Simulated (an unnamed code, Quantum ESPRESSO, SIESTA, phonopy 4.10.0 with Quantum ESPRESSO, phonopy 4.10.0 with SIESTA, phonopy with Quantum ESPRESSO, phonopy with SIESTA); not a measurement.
# ZrO2 (Cubic zirconia): what a setting does to phonons from forces

Wanted: convergence of finite-displacement phonons of ZrO2 (Cubic zirconia).

Program: Quantum ESPRESSO 7.5. Level of theory: DFT PBE, scalar-relativistic, plane waves, JTH PAW pseudopotentials (first level). Results are calculated unless marked as measured.

Report form: the programs' logs are mostly left out.

The database entry behind the starting cell differs from later determinations by our own check (about 0.5 % short), so it need not match the best structure at ambient conditions.

**1. Starting point**

Symmetry: Fm-3m, No. 225, cubic system. Conventional cell: a = 5.070 Å, b = 5.070 Å, c = 5.070 Å, α = 90.00°, β = 90.00°, γ = 90.00°. Nearest to Zr lie 8 O at 2.20 Å. Nearest to O lie 4 Zr at 2.20 Å. Farther neighbours and most contacts between anions are not listed.

Coordinates:

```cif
data_structure
_symmetry_space_group_name_H-M 'P 1'
_symmetry_Int_Tables_number 1
_cell_length_a 3.5850
_cell_length_b 3.5850
_cell_length_c 3.5850
_cell_angle_alpha 60.000
_cell_angle_beta 60.000
_cell_angle_gamma 60.000
_cell_volume 32.58
loop_
_atom_site_label
_atom_site_type_symbol
_atom_site_fract_x
_atom_site_fract_y
_atom_site_fract_z
_atom_site_occupancy
Zr1 Zr 0.00000 0.00000 0.00000 1
O2 O 0.75000 0.75000 0.75000 1
O3 O 0.25000 0.25000 0.25000 1
```

**2. A probe with smearing**

A cheap run with smearing and empty bands tells whether the crystal has a gap, which sets the smearing width and the k meshes later on.

This step: DFT PBE, scalar-relativistic, plane waves, PAW; PAW set soft_1 (unnamed code).

input.yaml

```yaml
crystal:
  lattice:
    - [-2.535, 0.0, 2.535]
    - [0.0, 2.535, 2.535]
    - [-2.535, 2.535, 0.0]
  atoms:
    - { symbol: Zr, position: [0.0, 0.0, 0.0] }
    - { symbol: O, position: [0.75, 0.75, 0.75] }
    - { symbol: O, position: [0.25, 0.25, 0.25] }
kpoints:
  mp_grid: { grid: [6, 6, 6] }
hamiltonian:
  xc: pbe
  pseudopotentials: { kind: paw, paw: { folder: soft_1 } }
scf:
  occupations: { method: gaussian, width: 0.1 }
output:
  forces: true
  stress: true
  eigenvalues: true
```

The run is started by

```sh
dft run input.yaml --threads 2 --pin off --max-ram 5120MiB --backend cpu --events-out ev --progress --plain --runs-dir out
```

Elapsed: 0.81 s, on 2 threads of Arm Neoverse V2, shared host; peak memory 0.26 GiB.

Numbers from this step:

```
pressure          : 6.754 GPa
gap on the k-mesh : 3.396 eV
volume per atom   : 10.86 Å³
```

A gap of 3.4 eV opens on this mesh, so the crystal is taken as an insulator; the start stands at 6.8 GPa.

**3. The level's own cell, Quantum ESPRESSO PBE**

A level has its own equilibrium cell, which is sought here; levels that aren't relaxed below take the first one's cell. Plane waves with JTH PAW potentials: the basis doesn't move with the atoms and converges with the cutoff.

This step: DFT PBE, scalar-relativistic, plane waves, JTH PAW pseudopotentials (Quantum ESPRESSO 7.5).

relax.py

```python
import os
import numpy as np
from ase.io import read, write
from ase.calculators.espresso import Espresso, EspressoProfile
from ase.constraints import FixSymmetry
from ase.optimize import BFGS
from ase.filters import FrechetCellFilter

def calculator(label):
    return Espresso(profile=EspressoProfile(command='mpirun -n 2 pw.x -nk 2', pseudo_dir=os.path.abspath('pseudo')), directory=label,
                    pseudopotentials={'Zr': 'Zr.upf', 'O': 'O.upf'}, kpts=(6, 6, 6),
                    input_data=dict(ecutwfc=68.0, ecutrho=340.0, occupations='smearing', smearing='gaussian', degauss=0.002, conv_thr=1e-10,
                                    mixing_beta=0.7, electron_maxstep=200, tprnfor=True, tstress=True))

atoms = read('POSCAR')
atoms.set_constraint(FixSymmetry(atoms, symprec=1e-3))
atoms.calc = calculator('relax')
opt = BFGS(FrechetCellFilter(atoms), trajectory='relax.traj')
if not opt.run(fmax=0.002, steps=80):
    raise RuntimeError('relaxation not converged')
print('cell', atoms.cell.cellpar().round(4), 'volume per atom', round(atoms.get_volume() / len(atoms), 4))
```

POSCAR

```
Zr O 
 1.0000000000000000
    -2.5350000000000001    0.0000000000000000    2.5350000000000001
     0.0000000000000000    2.5350000000000001    2.5350000000000001
    -2.5350000000000001    2.5350000000000001    0.0000000000000000
 Zr  O  
   1   2
Direct
 -0.0000000000000000  0.0000000000000000 -0.0000000000000000
  0.7500000000000000  0.7500000000000000  0.7500000000000000
  0.2500000000000000  0.2500000000000000  0.2500000000000000
```

The run is started by

```sh
python relax.py
```

Relaxation path:

| step | energy less that of the first step (eV) | volume (Å³) |
| --- | --- | --- |
| 1 | 0.0000 | 32.58 |
| 2 | -0.0067 | 32.78 |
| 3 | -0.0164 | 33.38 |
| 4 | -0.0165 | 33.39 |

| conventional cell, symmetrised | before | after | change |
| --- | --- | --- | --- |
| a (Å) | 5.070 | 5.112 | +0.8 % |
| b (Å) | 5.070 | 5.112 | +0.8 % |
| c (Å) | 5.070 | 5.112 | +0.8 % |
| volume (Å³/atom) | 10.86 | 11.13 | +2.5 % |

The relaxed structure:

```cif
data_structure
_symmetry_space_group_name_H-M 'P 1'
_symmetry_Int_Tables_number 1
_cell_length_a 3.6146
_cell_length_b 3.6146
_cell_length_c 3.6146
_cell_angle_alpha 60.000
_cell_angle_beta 60.000
_cell_angle_gamma 60.000
_cell_volume 33.39
loop_
_atom_site_label
_atom_site_type_symbol
_atom_site_fract_x
_atom_site_fract_y
_atom_site_fract_z
_atom_site_occupancy
Zr1 Zr 0.00000 0.00000 0.00000 1
O2 O 0.75000 0.75000 0.75000 1
O3 O 0.25000 0.25000 0.25000 1
```

Numbers from this step:

```yaml
volume_per_atom: 11.13 Å³
```

The cutoff is raised for this step, since the stress converges more slowly than the forces and a low one would shrink the cell.

**4. Forces on displaced atoms, Quantum ESPRESSO PBE (own cell)**

At the zone centre all cells move alike, so single atoms of the unit cell are moved, by 0.02 Å along the few directions that symmetry leaves unlike. A plane-wave run of another program serves as the yardstick of the series.

forces.py

```python
import os
import numpy as np
from ase.io import read, write
from ase.calculators.espresso import Espresso, EspressoProfile
from glob import glob

def calculator(label):
    return Espresso(profile=EspressoProfile(command='mpirun -n 2 pw.x -nk 2', pseudo_dir=os.path.abspath('pseudo')), directory=label,
                    pseudopotentials={'Zr': 'Zr.upf', 'O': 'O.upf'}, kpts=(6, 6, 6),
                    input_data=dict(ecutwfc=50.0, ecutrho=250.0, occupations='smearing', smearing='gaussian', degauss=0.002, conv_thr=1e-10,
                                    mixing_beta=0.7, electron_maxstep=200, tprnfor=True, tstress=False))

forces = []
for name in sorted(glob('POSCAR-*')):
    atoms = read(name, format='vasp')
    atoms.calc = calculator(name.replace('POSCAR', 'disp'))
    forces.append(atoms.get_forces())
    print(name, 'energy', round(atoms.get_potential_energy(), 6), 'eV  largest force', round(float(abs(forces[-1]).max()), 5), 'eV/A', flush=True)
np.save('forces.npy', np.array(forces))
```

POSCAR

```
Zr O 
 1.0000000000000000
    -2.5559299999999996    0.0000000000000000    2.5559299999999996
     0.0000000000000000    2.5559299999999996    2.5559299999999996
    -2.5559299999999996    2.5559299999999996    0.0000000000000000
 Zr  O  
   1   2
Direct
 -0.0000000000000000  0.0000000000000000 -0.0000000000000000
  0.7500000000000000  0.7500000000000000  0.7500000000000000
  0.2500000000000000  0.2500000000000000  0.2500000000000000
```

displace.py

```python
import phonopy
from phonopy.interface.calculator import read_crystal_structure, write_supercells_with_displacements

cell, info = read_crystal_structure('POSCAR', interface_mode='vasp')
ph = phonopy.Phonopy(cell, supercell_matrix=[1, 1, 1], primitive_matrix='P')
ph.generate_displacements(distance=0.02)
write_supercells_with_displacements('vasp', ph.supercell, ph.supercells_with_displacements)
ph.save('phonopy_disp.yaml')
print(len(ph.supercells_with_displacements), 'displaced supercells of', len(ph.supercell), 'atoms')
```

The run is started by

```sh
python displace.py
python forces.py
```

The largest force components lie between 0.059 and 0.14 eV/Å. The forces are taken at 50 Ry, well under the cutoff of the relaxation, so they carry a larger basis error.

**5. Force constants by phonopy, Quantum ESPRESSO PBE (own cell)**

Forces over shifts give the constants, symmetry fills in the rest, and the drift of the forces is removed so that the acoustic modes vanish at Γ.

phonons.py

```python
import numpy as np
import phonopy

ph = phonopy.load('phonopy_disp.yaml', produce_fc=False, is_nac=False)
f = np.load('forces.npy')
ph.forces = f - f.mean(axis=1, keepdims=True)
ph.produce_force_constants()
ph.symmetrize_force_constants()
ph.run_qpoints([[0, 0, 0]])
print('THz', np.round(ph.qpoints.frequencies[0], 3))
ph.set_irreps([0, 0, 0], degeneracy_tolerance=0.05)
ph.show_irreps()
```

The run is started by

```sh
python phonons.py
```

Numbers from this step:

| Quantity | Value |
| --- | --- |
| highest optical zone-centre mode (no LO-TO term) | 550.1 cm⁻¹ |
| lowest optical zone-centre mode | 219.7 cm⁻¹ |

No LO-TO term; unit eigenvectors of the mass-weighted matrix. Modes at Γ, with each element's share of the kinetic energy:

| mode | frequency (cm⁻¹) | symmetry | Zr % | O % |
| --- | --- | --- | --- | --- |
| 1 | 0.0 | T1u | 74 | 26 |
| 2 | 0.0 | T1u | 74 | 26 |
| 3 | 0.0 | T1u | 74 | 26 |
| 4 | 219.7 | T1u | 26 | 74 |
| 5 | 219.7 | T1u | 26 | 74 |
| 6 | 219.7 | T1u | 26 | 74 |
| 7 | 550.1 | T2g | 0 | 100 |
| 8 | 550.1 | T2g | 0 | 100 |
| 9 | 550.1 | T2g | 0 | 100 |

Displacements in mode 4 (219.7 cm⁻¹), the largest set to 1:
```
Zr1  0.00 -0.15 -0.35
O2   0.00  0.41  1.00
O3   0.00  0.41  1.00
```

Displacements in mode 7 (550.1 cm⁻¹), the largest set to 1:
```
Zr1  0.00  0.00  0.00
O2   0.00  0.00 -1.00
O3   0.00  0.00  1.00
```

The lowest optical mode at Γ lies at 220 cm⁻¹.

**6. Forces on displaced atoms, cutoff 600 Ry**

The cutoff sets the plane-wave basis or, with atomic orbitals, the real-space grid on which the energy ripples as atoms move; second derivatives magnify both errors, so it is scanned. Strictly confined atomic orbitals (DZP) keep the basis small; forces then carry an error of the basis and a ripple from the real-space grid.

This step: DFT PBE, numerical atomic orbitals (DZP), PseudoDojo norm-conserving pseudopotentials converted to PSML (SIESTA 5.4.2).

forces.py

```python
import os
import numpy as np
from ase.io import read, write
from ase.units import Rydberg
from ase.calculators.siesta import Siesta
from ase.calculators.siesta.parameters import Species
from glob import glob

def calculator(label):
    return Siesta(label='siesta', directory=label, command='mpirun -n 2 siesta < PREFIX.fdf > PREFIX.out', xc='PBE', basis_set='DZP',
                  energy_shift=0.005 * Rydberg, mesh_cutoff=600 * Rydberg, spin='non-polarized', pseudo_path=os.path.abspath('pseudo'), symlink_pseudos=True,
                  species=[Species(symbol=e, basis_set='DZP', pseudopotential=e + '.psml') for e in ['Zr', 'O']],
                  fdf_arguments={'kgrid.MonkhorstPack': ['6 0 0 0.0', '0 6 0 0.0', '0 0 6 0.0'], 'SCF.DM.Tolerance': 1e-6, 'MaxSCFIterations': 200, 'SCF.MustConverge': True,
                                 'ElectronicTemperature': '0.01 eV', 'SCF.Mixer.Weight': 0.2, 'SCF.Mixer.History': 8, 'Diag.ParallelOverK': True})

forces = []
for name in sorted(glob('POSCAR-*')):
    atoms = read(name, format='vasp')
    atoms.calc = calculator(name.replace('POSCAR', 'disp'))
    forces.append(atoms.get_forces())
    print(name, 'energy', round(atoms.get_potential_energy(), 6), 'eV  largest force', round(float(abs(forces[-1]).max()), 5), 'eV/A', flush=True)
np.save('forces.npy', np.array(forces))
```

POSCAR is that of step 4.

displace.py is that of step 4.

The run is started by

```sh
python displace.py
python forces.py
```

The largest force components lie between 0.091 and 0.16 eV/Å.

**7. Force constants by phonopy, cutoff 600 Ry**

phonons.py is that of step 5.

The run is started by

```sh
python phonons.py
```

The highest optical mode goes from 550 cm⁻¹ in the first run to 572 cm⁻¹ in the same cell.

**8. Side by side: Quantum ESPRESSO PBE JTH PAW 50 (own cell) and SIESTA PBE DZP, grid 600 Ry**

Both runs label their modes, so like is set beside like.

Numbers from this step:

```
root-mean-square difference : 38.71 cm⁻¹
largest difference          : 50.1 cm⁻¹
```

Optical modes, paired by symmetry label. Frequencies side by side, by row:

| q (reciprocal lattice) | mode | Quantum ESPRESSO PBE JTH PAW 50 (own cell) (cm⁻¹) | SIESTA PBE DZP, grid 600 Ry (cm⁻¹) |
| --- | --- | --- | --- |
| 0 0 0 | 4 | 219.7 | 269.8 |
| 0 0 0 | 5 | 219.7 | 269.8 |
| 0 0 0 | 6 | 219.7 | 269.8 |
| 0 0 0 | 7 | 550.1 | 572.2 |
| 0 0 0 | 8 | 550.1 | 572.2 |
| 0 0 0 | 9 | 550.1 | 572.2 |

The largest difference on the solved modes is 50.1 cm⁻¹, 9.1 % of the first level's highest frequency, on a mode that goes from 220 to 270 cm⁻¹.

**9. Displaced cells, cutoff 80 Ry**

Changes to forces.py since step 6:

```diff
@@ -10,3 +10,3 @@
     return Siesta(label='siesta', directory=label, command='mpirun -n 2 siesta < PREFIX.fdf > PREFIX.out', xc='PBE', basis_set='DZP',
-                  energy_shift=0.005 * Rydberg, mesh_cutoff=600 * Rydberg, spin='non-polarized', pseudo_path=os.path.abspath('pseudo'), symlink_pseudos=True,
+                  energy_shift=0.005 * Rydberg, mesh_cutoff=80 * Rydberg, spin='non-polarized', pseudo_path=os.path.abspath('pseudo'), symlink_pseudos=True,
                   species=[Species(symbol=e, basis_set='DZP', pseudopotential=e + '.psml') for e in ['Zr', 'O']],
```

POSCAR is that of step 6.

displace.py is that of step 6.

The run is started by

```sh
python displace.py
python forces.py
```

The largest force components lie between 0.076 and 0.97 eV/Å. The forces don't sum to zero: up to 0.81 eV/Å is left over, a ripple of the grid that the frequencies inherit.

**10. From forces to phonons, cutoff 80 Ry**

phonons.py is that of step 7.

The run is started by

```sh
python phonons.py
```

The highest optical mode goes from 550 cm⁻¹ in the first run to 1146 cm⁻¹ in the same cell.

**11. Side by side: Quantum ESPRESSO PBE JTH PAW 50 (own cell) and SIESTA PBE DZP, grid 80 Ry**

Worked out from the results:

```yaml
root_mean_square_difference: 453.9 cm⁻¹
largest_difference: 595.4 cm⁻¹
```

Optical modes, paired by symmetry label. Frequencies side by side, by row:

| q (reciprocal lattice) | mode | Quantum ESPRESSO PBE JTH PAW 50 (own cell) (cm⁻¹) | SIESTA PBE DZP, grid 80 Ry (cm⁻¹) |
| --- | --- | --- | --- |
| 0 0 0 | 4 | 219.7 | 459.5 |
| 0 0 0 | 5 | 219.7 | 459.5 |
| 0 0 0 | 6 | 219.7 | 459.5 |
| 0 0 0 | 7 | 550.1 | 1146 |
| 0 0 0 | 8 | 550.1 | 1146 |
| 0 0 0 | 9 | 550.1 | 1146 |

The largest difference on the solved modes is 595.4 cm⁻¹, 108 % of the first level's highest frequency, on a mode that goes from 550 to 1146 cm⁻¹.

**12. Displaced cells, cutoff 150 Ry**

Changes to forces.py since step 9:

```diff
@@ -10,3 +10,3 @@
     return Siesta(label='siesta', directory=label, command='mpirun -n 2 siesta < PREFIX.fdf > PREFIX.out', xc='PBE', basis_set='DZP',
-                  energy_shift=0.005 * Rydberg, mesh_cutoff=80 * Rydberg, spin='non-polarized', pseudo_path=os.path.abspath('pseudo'), symlink_pseudos=True,
+                  energy_shift=0.005 * Rydberg, mesh_cutoff=150 * Rydberg, spin='non-polarized', pseudo_path=os.path.abspath('pseudo'), symlink_pseudos=True,
                   species=[Species(symbol=e, basis_set='DZP', pseudopotential=e + '.psml') for e in ['Zr', 'O']],
```

POSCAR is that of step 9.

displace.py is that of step 9.

The run is started by

```sh
python displace.py
python forces.py
```

The largest force components lie between 0.091 and 0.12 eV/Å. The forces don't sum to zero: up to 0.032 eV/Å is left over, a ripple of the grid that the frequencies inherit.

**13. From forces to phonons, cutoff 150 Ry**

phonons.py is that of step 10.

The run is started by

```sh
python phonons.py
```

The highest optical mode goes from 550 cm⁻¹ in the first run to 534 cm⁻¹ in the same cell.

**14. The two compared: Quantum ESPRESSO PBE JTH PAW 50 (own cell) and SIESTA PBE DZP, grid 150 Ry**

Numbers from this step:

* root-mean-square difference: 29.92 cm⁻¹
* largest difference: 39.07 cm⁻¹

Optical modes, paired by symmetry label. Frequencies side by side, by row:

| q (reciprocal lattice) | mode | Quantum ESPRESSO PBE JTH PAW 50 (own cell) (cm⁻¹) | SIESTA PBE DZP, grid 150 Ry (cm⁻¹) |
| --- | --- | --- | --- |
| 0 0 0 | 4 | 219.7 | 258.7 |
| 0 0 0 | 5 | 219.7 | 258.7 |
| 0 0 0 | 6 | 219.7 | 258.7 |
| 0 0 0 | 7 | 550.1 | 533.9 |
| 0 0 0 | 8 | 550.1 | 533.9 |
| 0 0 0 | 9 | 550.1 | 533.9 |

The largest difference on the solved modes is 39.1 cm⁻¹, 7.1 % of the first level's highest frequency, on a mode that goes from 220 to 259 cm⁻¹.

**15. Displaced cells, cutoff 250 Ry**

Changes to forces.py since step 12:

```diff
@@ -10,3 +10,3 @@
     return Siesta(label='siesta', directory=label, command='mpirun -n 2 siesta < PREFIX.fdf > PREFIX.out', xc='PBE', basis_set='DZP',
-                  energy_shift=0.005 * Rydberg, mesh_cutoff=150 * Rydberg, spin='non-polarized', pseudo_path=os.path.abspath('pseudo'), symlink_pseudos=True,
+                  energy_shift=0.005 * Rydberg, mesh_cutoff=250 * Rydberg, spin='non-polarized', pseudo_path=os.path.abspath('pseudo'), symlink_pseudos=True,
                   species=[Species(symbol=e, basis_set='DZP', pseudopotential=e + '.psml') for e in ['Zr', 'O']],
```

POSCAR is that of step 12.

displace.py is that of step 12.

The run is started by

```sh
python displace.py
python forces.py
```

The largest force components lie between 0.075 and 0.16 eV/Å. The forces don't sum to zero: up to 0.015 eV/Å is left over, a ripple of the grid that the frequencies inherit.

**16. From forces to phonons, cutoff 250 Ry**

phonons.py is that of step 13.

The run is started by

```sh
python phonons.py
```

The highest optical mode goes from 550 cm⁻¹ in the first run to 570 cm⁻¹ in the same cell.

**17. The two compared: Quantum ESPRESSO PBE JTH PAW 50 (own cell) and SIESTA PBE DZP, grid 250 Ry**

Worked out from the results:

| Property | Result |
| --- | --- |
| root-mean-square difference | 31.78 cm⁻¹ |
| largest difference | 40.2 cm⁻¹ |

(Continued in part 2 of 2.)

[Host names and launcher messages were left out of these logs when they were recorded.]

[Logs are printed without paths, hosts, clocks, repeated set-up lines and the standing remarks that a program may print on its own settings, such as how far it seeks lower states.]

[Hosts, paths, dates, database ids (printed as entryN), source tags and the programs' standing remarks are cut or masked in the printed files.]
